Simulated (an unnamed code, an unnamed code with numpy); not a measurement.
Records of electronic-structure calculations.

### Carriers in Ta2O5

The structure is monoclinic, space group C2/m (No. 12). Conventional cell: a = 12.990 Å, b = 3.839 Å, c = 3.865 Å, α = 90.00°, β = 90.21°, γ = 90.00°. Ta has 6 O at 1.89 to 2.19 Å nearest. O has 2 Ta at 1.89 to 1.98 Å nearest. Nearest to O lie 3 Ta at 1.99 to 2.19 Å. Nearest to O lie 2 Ta at 1.90 Å. Farther neighbours and most contacts between anions are not listed.

```yaml
method: DFT PBEsol, scalar-relativistic, plane waves, PAW; PAW set soft_1
program: the unnamed code and the unnamed code with numpy post-processing
settings_of_one_run: cutoff 600 eV, 6×6×6 k-mesh, fixed occupations, PAW set soft 1
cost: 8 runs, 11 min in all on 4 threads of Arm Neoverse V1, shared host (the runs of this entry)
notes: Semilocal functionals usually give gaps that are too small, and light masses that are too light along with them. Spin–orbit coupling is left out, which can shift and split bands of the heavier elements.
gap: 2.224 eV, indirect
valence_band_maximum: L2
conduction_band_minimum: Y2
electron_masses_m: 0.24, 0.331, 5.54
hole_masses_m: 1.23, 1.88, 16.2
seebeck_coefficient_at_300_k_p_type_1e19_cm_minus3_x_y_z: 452, 466, 467 µV/K
```

Ta2O5 has an indirect gap of 2.22 eV at this level, from L2 to Y2, with conductivity masses of 0.41 mₑ (from the curvature) for electrons and 2.1 mₑ for holes. The conduction valley is strongly anisotropic: its heaviest mass is 23 times its lightest.

[Launcher and loader lines and one remark on files are left out of these logs.]

[Logs are printed without paths, hosts, clocks, repeated set-up lines and the standing remarks that a program may print on its own settings, such as how far it seeks lower states.]

[Hosts, paths, dates, database ids (printed as entryN), source tags and the programs' standing remarks are cut or masked in the printed files.]
